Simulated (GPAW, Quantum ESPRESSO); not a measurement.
A computed O K-edge spectrum of one site in a crystal of Na, Ni and O, with its zero at a photon energy of about 524.1 eV (LDA puts this hole about 4 eV below PBE, itself good to a few eV). Method: GPAW, LDA, excited-electron core hole (neutral cell) in a small cell, dipole transitions, broadening that rises with energy.

Energy from the lowest empty level; intensity scaled to a mean of 1 over the first 20 eV:

```
E (eV)  intensity
  -2.0       0.00
  -1.5       0.00
  -1.0       0.01
  -0.5       0.12
   0.0       0.64
   0.5       1.19
   1.0       1.26
   1.5       0.54
   2.0       0.06
   2.5       0.00
   3.0       0.00
   3.5       0.03
   4.0       0.09
   4.5       0.18
   5.0       0.36
   5.5       0.60
   6.0       0.90
   6.5       1.19
   7.0       1.43
   7.5       1.68
   8.0       2.00
   8.5       2.30
   9.0       2.35
   9.5       2.11
  10.0       1.78
  10.5       1.54
  11.0       1.42
  11.5       1.34
  12.0       1.27
  12.5       1.13
  13.0       0.94
  13.5       0.78
  14.0       0.71
  14.5       0.75
  15.0       0.84
  15.5       0.95
  16.0       1.04
  16.5       1.09
  17.0       1.09
  17.5       1.04
  18.0       0.95
  18.5       0.86
  19.0       0.76
  19.5       0.68
  20.0       0.63
  20.5       0.60
  21.0       0.59
  21.5       0.58
  22.0       0.56
  22.5       0.53
  23.0       0.50
  23.5       0.47
  24.0       0.47
  24.5       0.47
  25.0       0.49
  25.5       0.52
  26.0       0.54
  26.5       0.58
  27.0       0.61
  27.5       0.65
  28.0       0.68
  28.5       0.72
  29.0       0.75
  29.5       0.78
  30.0       0.81
  30.5       0.84
  31.0       0.87
  31.5       0.90
  32.0       0.93
```

Q: What surroundings does the absorber have?

A K edge sees empty p states; the first features are O p mixed into the empty d states of the Ni neighbours, and the broad ones above probably into the cations' higher empty bands. It is atom 5 of NaNiO2 (C2/m), with 2 Ni at 1.95 Å, 1 Ni at 2.17 Å, 2 Na at 2.29 Å and 1 Na at 2.34 Å (distorted octahedral, site symmetry m). Its main maxima below 24 eV lie at 0.8 eV (1.32), 8.8 eV (2.37) and 16.7 eV (1.09). A near-edge spectrum doesn't fix the structure by itself; it is matched against candidates. The hole lies in one spin channel, while the script sums the empty states of both and takes the lower zero; where the two channels are split, this blurs and shifts the curve. The unit cell's mesh shows no gap over 0.35 eV. That is right for a metallic compound; for a small-gap or correlated insulator it would be the fault of the functional or of the assumed magnetic order, and the hole would be screened too well. The spins start antiferromagnetically in a simple order, which needn't be the measured one; gap and edge can depend on it. The holes are only 5.5 Å apart, so the shape is probably not converged with cell size; no larger cell was run here. The mesh is coarse (0.33 Å⁻¹ between points), so small maxima may be mesh ripples. The structure is a published determination, not relaxed.

Wall times of the underlying runs (GPAW, LDA, spin-polarised, NaNiO2, cutoff 500 eV), all on 4 MPI ranks of Arm Neoverse V1, shared host:

| run | atoms | k-mesh | spectrum's k-mesh | empty bands | core hole | wall time |
| --- | --- | --- | --- | --- | --- | --- |
| SCF | 8 | 3×6×6 | – | – | – | 95 s |
| core-level spectrum | 16 | 3×4×3 | 4×4×4 | 118 | XCH | 9.7 min |

[Banner, clock and machine lines of the logs are left out without a mark of their own.]

[Logs are printed without paths, hosts, clocks, repeated set-up lines and the standing remarks that a program may print on its own settings, such as how far it seeks lower states.]

[Hosts, paths, dates, database ids (printed as entryN), source tags and the programs' standing remarks are cut or masked in the printed files.]

[Lists of maxima count a maximum above −3 eV only where it reaches 4 % of the highest in the window and stands out from its surroundings by 2 % of it (1.5 % where it reaches 55 %); shoulders and weaker maxima are passed over, and of the rest the first, up to two pre-edge ones and the few strongest are named.]

[This study's Quantum ESPRESSO runs used version 7.5.]
